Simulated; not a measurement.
**V_Mg-H2 in MgS (F-43m), charge 0**

How does the lattice of MgS (F-43m) respond to V_Mg-H2 at charge 0, and which states lie at the filling edge? The model is a cell of 72 host atoms with 1 Mg taken out and 2 H put in.

Calculated with an electronic-structure code; plane-wave PAW DFT, PBEsol; relaxation and single points of a defect supercell.

### Step 1. Starting point

The cell holds 73 atoms: 35 Mg, 36 S and 2 H. Its edges and angles: a = 11.989 Å, b = 11.989 Å, c = 15.985 Å, α = 60.0°, β = 60.0°, γ = 60.0°. It derives from MgS (space group F-43m). Nearest the centre at fractional (0.333, 0.667, 0.500): H73 at 0.95 Å, H72 at 0.95 Å, S22 at 2.45 Å, S44 at 2.45 Å, S45 at 2.45 Å, S38 at 2.45 Å, Mg5 at 4.00 Å, Mg29 at 4.00 Å.

Known beforehand: the electronic dielectric constant, 4.14, and the static one, 6.69, computed on the host (DFPT, PBEsol).

The cell's shortest repeat is 12.0 Å.

### Step 2. Relaxation, PBEsol

Random displacements of about 0.03 Å break the site symmetry at the start, so that the relaxation can reach a distorted minimum if there is one. Forces are taken at one point at (¼, ¼, ¼).

File q0.relax/input.yaml:

```yaml
crystal:
  lattice:
    - [0.0, 8.4772986, 8.4772986]
    - [8.4772986, 0.0, 8.4772986]
    - [11.3030648, 11.3030648, 0.0]
  atoms:
    - { symbol: Mg, position: [0.0, 0.0, 0.0] }
    - { symbol: S, position: [0.08333333, 0.08333333, 0.0625] }
    - { symbol: Mg, position: [0.0, 0.0, 0.25] }
    - { symbol: S, position: [0.08333333, 0.08333333, 0.3125] }
    - { symbol: Mg, position: [0.0, 0.0, 0.5] }
    - { symbol: S, position: [0.08333333, 0.08333333, 0.5625] }
    - { symbol: Mg, position: [0.0, 0.0, 0.75] }
    - { symbol: S, position: [0.08333333, 0.08333333, 0.8125] }
    - { symbol: Mg, position: [0.0, 0.33333333, 0.0] }
    - { symbol: S, position: [0.08333333, 0.41666667, 0.0625] }
    - { symbol: Mg, position: [0.0, 0.33333333, 0.25] }
    - { symbol: S, position: [0.08333333, 0.41666667, 0.3125] }
    - { symbol: Mg, position: [0.0, 0.33333333, 0.5] }
    - { symbol: S, position: [0.08333333, 0.41666667, 0.5625] }
    - { symbol: Mg, position: [0.0, 0.33333333, 0.75] }
    - { symbol: S, position: [0.08333333, 0.41666667, 0.8125] }
    - { symbol: Mg, position: [0.0, 0.66666667, 0.0] }
    - { symbol: S, position: [0.08333333, 0.75, 0.0625] }
    - { symbol: Mg, position: [0.0, 0.66666667, 0.25] }
    - { symbol: S, position: [0.08333333, 0.75, 0.3125] }
    - { symbol: Mg, position: [0.0, 0.66666667, 0.5] }
    - { symbol: S, position: [0.08333333, 0.75, 0.5625] }
    - { symbol: Mg, position: [0.0, 0.66666667, 0.75] }
    - { symbol: S, position: [0.08333333, 0.75, 0.8125] }
    - { symbol: Mg, position: [0.33333333, 0.0, 0.0] }
    - { symbol: S, position: [0.41666667, 0.08333333, 0.0625] }
    - { symbol: Mg, position: [0.33333333, 0.0, 0.25] }
    - { symbol: S, position: [0.41666667, 0.08333333, 0.3125] }
    - { symbol: Mg, position: [0.33333333, 0.0, 0.5] }
    - { symbol: S, position: [0.41666667, 0.08333333, 0.5625] }
    - { symbol: Mg, position: [0.33333333, 0.0, 0.75] }
    - { symbol: S, position: [0.41666667, 0.08333333, 0.8125] }
    - { symbol: Mg, position: [0.33333333, 0.33333333, 0.0] }
    - { symbol: S, position: [0.41666667, 0.41666667, 0.0625] }
    - { symbol: Mg, position: [0.33333333, 0.33333333, 0.25] }
    - { symbol: S, position: [0.41666667, 0.41666667, 0.3125] }
    - { symbol: Mg, position: [0.33333333, 0.33333333, 0.5] }
    - { symbol: S, position: [0.41666667, 0.41666667, 0.5625] }
    - { symbol: Mg, position: [0.33333333, 0.33333333, 0.75] }
    - { symbol: S, position: [0.41666667, 0.41666667, 0.8125] }
    - { symbol: Mg, position: [0.33333333, 0.66666667, 0.0] }
    - { symbol: S, position: [0.41666667, 0.75, 0.0625] }
    - { symbol: Mg, position: [0.33333333, 0.66666667, 0.25] }
    - { symbol: S, position: [0.41666667, 0.75, 0.3125] }
    - { symbol: S, position: [0.41666667, 0.75, 0.5625] }
    - { symbol: Mg, position: [0.33333333, 0.66666667, 0.75] }
    - { symbol: S, position: [0.41666667, 0.75, 0.8125] }
    - { symbol: Mg, position: [0.66666667, 0.0, 0.0] }
    - { symbol: S, position: [0.75, 0.08333333, 0.0625] }
    - { symbol: Mg, position: [0.66666667, 0.0, 0.25] }
    - { symbol: S, position: [0.75, 0.08333333, 0.3125] }
    - { symbol: Mg, position: [0.66666667, 0.0, 0.5] }
    - { symbol: S, position: [0.75, 0.08333333, 0.5625] }
    - { symbol: Mg, position: [0.66666667, 0.0, 0.75] }
    - { symbol: S, position: [0.75, 0.08333333, 0.8125] }
    - { symbol: Mg, position: [0.66666667, 0.33333333, 0.0] }
    - { symbol: S, position: [0.75, 0.41666667, 0.0625] }
    - { symbol: Mg, position: [0.66666667, 0.33333333, 0.25] }
    - { symbol: S, position: [0.75, 0.41666667, 0.3125] }
    - { symbol: Mg, position: [0.66666667, 0.33333333, 0.5] }
    - { symbol: S, position: [0.75, 0.41666667, 0.5625] }
    - { symbol: Mg, position: [0.66666667, 0.33333333, 0.75] }
    - { symbol: S, position: [0.75, 0.41666667, 0.8125] }
    - { symbol: Mg, position: [0.66666667, 0.66666667, 0.0] }
    - { symbol: S, position: [0.75, 0.75, 0.0625] }
    - { symbol: Mg, position: [0.66666667, 0.66666667, 0.25] }
    - { symbol: S, position: [0.75, 0.75, 0.3125] }
    - { symbol: Mg, position: [0.66666667, 0.66666667, 0.5] }
    - { symbol: S, position: [0.75, 0.75, 0.5625] }
    - { symbol: Mg, position: [0.66666667, 0.66666667, 0.75] }
    - { symbol: S, position: [0.75, 0.75, 0.8125] }
    - { symbol: H, position: [0.365588, 0.569904, 0.524191] }
    - { symbol: H, position: [0.236571, 0.698921, 0.524191] }
  host:
    repeats: [3, 3, 4]
    atoms:
      - { symbol: Mg, position: [0.0, 0.0, 0.0] }
      - { symbol: S, position: [0.25, 0.25, 0.25] }
basis:
  ecutwfc: 420
  xc_grid: 2
hamiltonian:
  xc: pbesol
kpoints:
  mp_grid: { grid: [1, 1, 1], shift: [0.25, 0.25, 0.25] }
scf:
  occupations: { method: fixed }
  max_iter: 100
output:
  forces: true
  charged_corrections:
    epsilon: 4.14
    static_epsilon: 6.69
    defect_position: [0.333333, 0.666667, 0.5]
relax:
  f_tol: 0.02
  max_steps: 80
  random_displacement: { amplitude: 0.03, seed: 7027 }
checkpoint:
  write: "../q0.relax.run"
  compress: false
  write_wavefunctions: true
  write_every: 100000
```

Run with:

```sh
$ dft run input.yaml --threads 4 --pin off --max-ram 6594MiB --backend cpu --events-out ev --progress --plain --runs-dir out
```

Numbers of over 12 decimals in the logs are rounded to 6 here.

What it wrote:

```text
[... repeated set-up lines and file paths are left out, and long positions are rounded to six places ...]
Engine: dft, aarch64-unknown-linux-gnu
Pseudopotentials: kind: paw
Pseudopotential: Mg, paw, valence charge 10, recommended cutoff 420 eV (normal), Mg.paw
Pseudopotential: S, paw, valence charge 6, recommended cutoff 420 eV (normal), S.paw
Pseudopotential: H, paw, valence charge 1, recommended cutoff 420 eV (normal), H.paw
Functional definition: PBEsol
  exchange = pbesol_x
  correlation = pbesol_c
Crystal: 73 atoms, lattice volume = 1624.580 Å³
Basis set: ecut = 420 eV, 31637 PW (Γ), exchange–correlation on 162×162×216 points (8 copies of the dense FFT grid, shifted against one another)
Bands: 357, of which v1, the nominal top of the filled ones, is band 284 counted from 1 (283 counted from 0)
Symmetry: 1 space group operations
k-points: 1
Non-local potential: Mg, projectors of the file, l = 0: 3, l = 1: 2, l = 2: 1
Non-local potential: S, projectors of the file, l = 0: 2, l = 1: 2, l = 2: 2
Non-local potential: H, projectors of the file, l = 0: 2, l = 1: 1
PAW form: soft (Blöchl's): semilocal exchange-correlation on the pseudo side does not see the compensation charge
PAW frozen core: Mg, regenerated for the run's functional, and the local potential with it (the file was generated under x = pbe(κ = 0.804, μ = 0.219515), c = pbe(β = 0.066725))
PAW frozen core: S, regenerated for the run's functional, and the local potential with it (the file was generated under x = pbe(κ = 0.804, μ = 0.219515), c = pbe(β = 0.066725))
PAW one-centre angular grid: Mg, 110 points (default); XC on 64 Gauss nodes
PAW one-centre angular grid: S, 110 points (default); XC on 64 Gauss nodes
PAW one-centre angular grid: H, 110 points (default); XC on 64 Gauss nodes
Initial density: superposition of atomic densities (neutral atoms: chi_scale 0, normalization atom), corrected by the library's trained network
Initial wavefunctions: pseudopotential atomic-orbital guess
Functional: x = pbesol(κ = 0.804, μ = 0.123457), c = pbesol(β = 0.046)
SCF iter   1: F=—  HF=-98905.901703 eV  |F-HF|=—  |Δ(HF+E_count)|=         —  Δρ=3.30e-3  dr2=2.85e-1  ethr=1.77e-3  ⟨swp⟩=4.0  Hψ=1021  notcnv=0  defer=71
preconditioner: auto → Resta (q_TF=auto, 2.290 Å⁻¹)  ε∞=3.6  [insulator: Δε(μ)=2.086 eV  Ē_g=9.731 eV  n_scr=338 (ndim 8)  ℏωp=15.6 eV  f_vac=0.018  ε∞_Penn≈3.6]
SCF iter   2: F=—  HF=-98905.833147 eV  |F-HF|=—  |Δ(HF+E_count)|=   6.86e-2  Δρ=1.45e-3  dr2=5.82e-2  ethr=5.02e-5  ⟨swp⟩=2.0  Hψ=525  notcnv=0  defer=71
SCF iter   3: F=—  HF=-98905.819923 eV  |F-HF|=—  |Δ(HF+E_count)|=   1.32e-2  Δρ=3.58e-4  dr2=2.91e-3  ethr=1.02e-5  ⟨swp⟩=3.0  Hψ=438  notcnv=0  defer=71
SCF iter   4: F=—  HF=-98905.820147 eV  |F-HF|=—  |Δ(HF+E_count)|=   2.24e-4  Δρ=9.86e-5  dr2=2.47e-4  ethr=5.12e-7  ⟨swp⟩=2.0  Hψ=502  notcnv=0  defer=71
SCF iter   5: F=—  HF=-98905.820176 eV  |F-HF|=—  |Δ(HF+E_count)|=   2.90e-5  Δρ=2.87e-5  dr2=1.46e-5  ethr=4.34e-8  ⟨swp⟩=2.0  Hψ=574  notcnv=0  defer=71
SCF iter   6: F=-98905.820194 eV  HF=-98905.820193 eV  |F-HF|=5.73e-7  |Δ(HF+E_count)|=   1.77e-5  Δρ=6.19e-6  dr2=9.22e-7  ethr=1.76e-9  ⟨swp⟩=4.0  Hψ=1038  notcnv=0
SCF 1 converged in 6 iterations: F = -98905.820194 eV  dr2 = 9.22e-7
  greatest PAW one-centre occupation: 1.000 electrons in one spin orbital (limit 2), on the Mg atom at site 61 (counted from 0), in its partial waves of l = 0
relax step   1: F+E_penalty+E_count = -98905.82019387 eV  Δ(F+E_penalty+E_count) = +0.000e0 eV  max|allowed force component| = 1.423e0 eV/Å  Δτ_max = 0.0000 Å  (6 SCF iters, dr2 threshold 1.00e-5 eV, accepted)
[... the SCF cycles and remarks between the steps are left out from here to the last step ...]
relax step   2: F+E_penalty+E_count = -98906.64614070 eV  Δ(F+E_penalty+E_count) = -8.259e-1 eV  max|allowed force component| = 7.897e-1 eV/Å  Δτ_max = 0.1947 Å  (5 SCF iters, dr2 threshold 1.00e-4 eV, accepted)
relax step   3: F+E_penalty+E_count = -98906.92184877 eV  Δ(F+E_penalty+E_count) = -2.757e-1 eV  max|allowed force component| = 3.717e-1 eV/Å  Δτ_max = 0.1979 Å  (5 SCF iters, dr2 threshold 3.90e-5 eV, accepted)
relax step   4: F+E_penalty+E_count = -98906.93670988 eV  Δ(F+E_penalty+E_count) = -1.486e-2 eV  max|allowed force component| = 4.535e-2 eV/Å  Δτ_max = 0.0371 Å  (4 SCF iters, dr2 threshold 3.06e-5 eV, accepted)
relax step   5: F+E_penalty+E_count = -98906.93916253 eV  Δ(F+E_penalty+E_count) = -2.453e-3 eV  max|allowed force component| = 3.038e-2 eV/Å  Δτ_max = 0.0220 Å  (6 SCF iters, accepted)
SCF iter   1: F=—  HF=-98906.939833 eV  |F-HF|=—  |Δ(HF+E_count)|=         —  Δρ=3.05e-4  dr2=7.13e-4  ethr=1.11e-6  ⟨swp⟩=5.0  Hψ=736  notcnv=0  defer=71
SCF iter   2: F=—  HF=-98906.939809 eV  |F-HF|=—  |Δ(HF+E_count)|=   2.44e-5  Δρ=1.62e-4  dr2=2.07e-4  ethr=1.25e-7  ⟨swp⟩=2.0  Hψ=620  notcnv=0  defer=71
SCF iter   3: F=—  HF=-98906.939818 eV  |F-HF|=—  |Δ(HF+E_count)|=   8.72e-6  Δρ=1.36e-5  dr2=3.83e-6  ethr=3.65e-8  ⟨swp⟩=2.0  Hψ=538  notcnv=0  defer=67
SCF iter   4: F=—  HF=-98906.939551 eV  |F-HF|=—  |Δ(HF+E_count)|=   2.67e-4  Δρ=4.13e-6  dr2=4.14e-7  ethr=6.75e-10  ⟨swp⟩=2.0  Hψ=539  notcnv=0  defer=67
SCF iter   5: F=-98906.939551 eV  HF=-98906.939551 eV  |F-HF|=1.35e-9  |Δ(HF+E_count)|=   1.51e-7  Δρ=9.34e-7  dr2=2.39e-8  ethr=1.76e-11  ⟨swp⟩=4.0  Hψ=1073  notcnv=0
SCF 6 converged in 5 iterations: F = -98906.939551 eV  dr2 = 2.39e-8
relax step   6: F+E_penalty+E_count = -98906.93955127 eV  Δ(F+E_penalty+E_count) = -3.887e-4 eV  max|allowed force component| = 1.427e-2 eV/Å  Δτ_max = 0.0113 Å  (5 SCF iters, accepted)
NSCF: frozen V_eff on 1 k-points
the band table was solved once a step of the walk had ended and its energy, with any forces and stress, was formed, with the checks that follow a solve (1554 applications of the Hamiltonian). They found nothing against the state; [...]
SCF converged after 5 iterations
Free energy (F): -98906.939551 eV
Harris-Foulkes:  -98906.939551 eV  (|F-HF|=1.35e-9)
Internal energy: -98906.939551 eV  (E = F + TS)
E sigma→0 (E₀):  -98906.939551 eV
Fermi energy:    3.514181 eV
--- Per-component energies (eV) ---
  E_band       = -12966.059388
  E_kinetic    = 6565.231693
  E_local      = -66587.900686  (includes V_loc(G=0)·N_el)
  E_nonlocal   = 4386.952193
  E_hartree    = 24141.990489
  E_xc         = -4507.002354
  E_vxc        = -4503.131849  (∫ρ·V_xc dr)
  E_paw        = -30873.367726  (= ΣΔE_a)
  E_vpaw       = -1111.189222  (= ΣTr[D̂ρ^β])
  E_aug_tail   = -0.002232  (compensation charges beyond the density's cutoff)
  E_ewald      = -32037.131281
  E_core_change = 4.290354  (= ΣΔE_core)
  E_smearing   = -0.000000  (= −TS)
  E_closure    = 0.000000  (closes the sum)
  Σ components = -98906.939551   (vs F -98906.939551, Δ=0.00e0)
--- Forces (eV/Å), atoms counted from 1 ---
  atom   1  Mg     0.00009790     0.00070854     0.00025765
  atom   2  S     -0.00084531     0.00017554    -0.00071067
  [... 2 atoms left out ...]
  atom   5  Mg    -0.00010069     0.00029085     0.00036107
  [... 15 atoms left out ...]
  atom  21  Mg     0.00377272    -0.00140272    -0.00149528
  atom  22  S     -0.00337765     0.00529635     0.00494144
  [... 4 atoms left out ...]
  atom  27  Mg    -0.00122242     0.00011282     0.00209908
  [... 1 atom left out ...]
  atom  29  Mg    -0.00004321     0.00041522    -0.00005894
  [... 8 atoms left out ...]
  atom  38  S      0.01427321    -0.00744043     0.01164295
  [... 5 atoms left out ...]
  atom  44  S      0.00143410     0.00166065    -0.00135902
  atom  45  S     -0.00125473    -0.00029083     0.00069738
  [... 26 atoms left out ...]
  atom  72  H     -0.01153048     0.00501622    -0.01087305
  atom  73  H      0.00040091    -0.00356107    -0.00359462
  max |Σ_I F_I| component: 3.15e-5 eV/Å
--- Band table (eV) ---
  k-point 0: bands = ["-70.6135", "-70.6110", "-70.5861", "-70.5842", [... 349 left out ...] "10.5418", "10.5527", "10.5570", "10.7161"]
--- Relaxed structure (6 steps of the walk, 6 accepted, 0 SCFs on fresh bases) ---
  F+E_penalty+E_count = -98906.93955127 eV   max|allowed force component| = 1.427e-2 eV/Å
  atoms:
    - { symbol: Mg, position: [0.000377, 0.000561, -0.000208] }
    - { symbol: S, position: [0.085040, 0.084454, 0.060937] }
    [... 2 atoms left out ...]
    - { symbol: Mg, position: [-0.001909, 0.014239, 0.495053] }
    [... 15 atoms left out ...]
    - { symbol: Mg, position: [-0.002912, 0.666289, 0.493052] }
    - { symbol: S, position: [0.064955, 0.759685, 0.564782] }
    [... 4 atoms left out ...]
    - { symbol: Mg, position: [0.337732, -0.013527, 0.254998] }
    [... 1 atom left out ...]
    - { symbol: Mg, position: [0.337861, -0.013323, 0.501764] }
    [... 8 atoms left out ...]
    - { symbol: S, position: [0.426797, 0.397760, 0.565019] }
    [... 5 atoms left out ...]
    - { symbol: S, position: [0.407884, 0.740897, 0.326831] }
    - { symbol: S, position: [0.408702, 0.741614, 0.562537] }
    [... 26 atoms left out ...]
    - { symbol: H, position: [0.397039, 0.536970, 0.522365] }
    - { symbol: H, position: [0.204074, 0.730094, 0.521389] }
```

Elapsed: 1.9 min, on 4 threads of Arm Neoverse V2, shared host; peak memory 3.2 GiB; 7.3 min of CPU time.

Step by step:

| step | energy less that of the first step (eV) | largest force component (eV/Å) |
| --- | --- | --- |
| 1 | 0.0000 | 1.4235 |
| 2 | -0.8259 | 0.7897 |
| 3 | -1.1017 | 0.3717 |
| 4 | -1.1165 | 0.0454 |
| 5 | -1.1190 | 0.0304 |
| 6 | -1.1194 | 0.0143 |

The atoms that moved most (Å, from the sites as typed, ahead of the random displacement, the mean shift of all atoms taken out):

| atom | dx | dy | dz | length |
| --- | --- | --- | --- | --- |
| H73 | 0.235 | -0.309 | -0.013 | 0.388 |
| H72 | -0.297 | 0.244 | -0.015 | 0.385 |
| S44 | 0.087 | 0.086 | -0.154 | 0.197 |
| S38 | -0.129 | 0.113 | -0.076 | 0.188 |
| S22 | 0.110 | -0.132 | -0.076 | 0.188 |
| S45 | -0.068 | -0.069 | -0.141 | 0.171 |
| Mg5 | 0.067 | -0.074 | 0.102 | 0.143 |
| Mg60 | -0.073 | 0.067 | 0.103 | 0.143 |

The largest force component ends at 0.0143 eV/Å, within the tolerance of 0.02 eV/Å. The energy fell by 1.12 eV, counted from the randomly displaced start.

The atoms nearest to the centre after the run:

| atom | distance (Å) |
| --- | --- |
| H73 | 1.284 |
| H72 | 1.288 |
| S44 | 2.261 |
| S45 | 2.288 |
| S22 | 2.627 |
| S38 | 2.633 |
| Mg27 | 3.876 |
| Mg66 | 3.878 |
| Mg29 | 3.878 |
| Mg68 | 3.880 |

Neighbours of the added atoms: H72: S38 1.37, H73 2.31, S44 2.83 Å; H73: S22 1.37, H72 2.31, S44 2.82 Å.

(Continued in part 2 of 2.)

[Logs are printed without paths, hosts, clocks, repeated set-up lines and the standing remarks that a program may print on its own settings, such as how far it seeks lower states.]

[Hosts, paths, dates, database ids (printed as entryN), source tags and the programs' standing remarks are cut or masked in the printed files.]

[A defect's name tells the site on which it was built; relaxed atoms can leave that site.]

[For some hosts the program warned that the k-mesh of the response run may be too coarse for force constants and the static dielectric constant; such warnings are not shown here.]
